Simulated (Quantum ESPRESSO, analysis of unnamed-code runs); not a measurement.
Computed results, one entry a study. Some values are withheld and marked by numbers in brackets.

```xyz
32
Lattice="-4.547 4.547 -4.547 4.547 4.547 4.547 4.547 -4.547 -4.547" Properties=species:S:1:pos:R:3 pbc="T T T" subject="BP (F-43m):H_P (+1), modes by finite differences (Quantum ESPRESSO)" method="Quantum ESPRESSO plane-wave DFT, PBE, GBRV 1.5 PBE potentials; relaxation of all atoms of a defect supercell at fixed charge in a uniform background (and 2 further levels or steps)" program="Quantum ESPRESSO 7.5 and analysis of the unnamed code runs 0.2.0" settings_of_one_run="cutoff 612.256 eV, 70 bands, valence B: 3.0, P: 5.0, H: 1.0 e, potential kinds B: us, P: us, H: us" cost="49 runs, 20 min in all on 4 MPI ranks of Arm Neoverse V1, shared host (the runs of this entry)" notes="Limits: harmonic modes at zero temperature, one cell at the zone centre, and PBE’s own bond lengths, which move frequencies by a few per cent; hydrogen in a bridge or a short hydrogen bond is strongly anharmonic, and modes on the outer displaced atoms depend on the cut." atoms_displaced="8" highest_modes="[2]" highest_mode_lies_on="[1]"
B    -0.011   -0.013    0.002
B     4.531   -2.277   -2.288
B     4.535    0.009   -0.020
B     4.530    2.265    2.263
B     2.258   -2.271   -4.561
B     2.062   -0.203   -2.087
B     2.275    2.270   -0.020
B     2.252    4.556    2.263
B    -0.006   -0.007   -4.561
B    -0.011    2.265   -2.289
B     0.185    4.343   -0.210
B     4.541    2.275   -2.278
B    -2.295    2.270   -4.544
B    -2.288    4.540   -2.278
B     2.062    2.466   -4.757
B     2.275    4.533   -2.284
P     3.392   -3.412   -3.427
P     3.420   -1.141   -1.146
P     3.392    1.126    1.128
P     3.420    3.407    3.398
P     1.122   -1.142   -3.453
P     1.124    1.154   -1.146
P     1.126    3.405    1.147
P     5.667    1.124   -1.152
P    -1.146    1.127   -3.427
P    -1.181    3.404   -1.149
H     3.836    1.568   -2.984
P     3.389    3.402   -1.152
P    -3.426    3.402   -3.430
P     1.123    1.101   -5.696
P     1.124    3.407   -3.399
P     1.126    5.701   -1.148
```

**Question.** What are the withheld values?

[1] highest mode lies on (B16P15H (H_P)): H27, share 0.92. The highest mode lies at 2345 cm⁻¹, with a share of 0.92 on H27.
[2] highest modes (B16P15H (H_P)): 2345, 838 (2 modes), 782, 778 (2 modes) cm⁻¹. The highest mode lies at 2345 cm⁻¹, with a share of 0.92 on H27.

[Logs are printed without paths, hosts, clocks, repeated set-up lines and the standing remarks that a program may print on its own settings, such as how far it seeks lower states.]

[Hosts, paths, dates, database ids (printed as entryN), source tags and the programs' standing remarks are cut or masked in the printed files.]
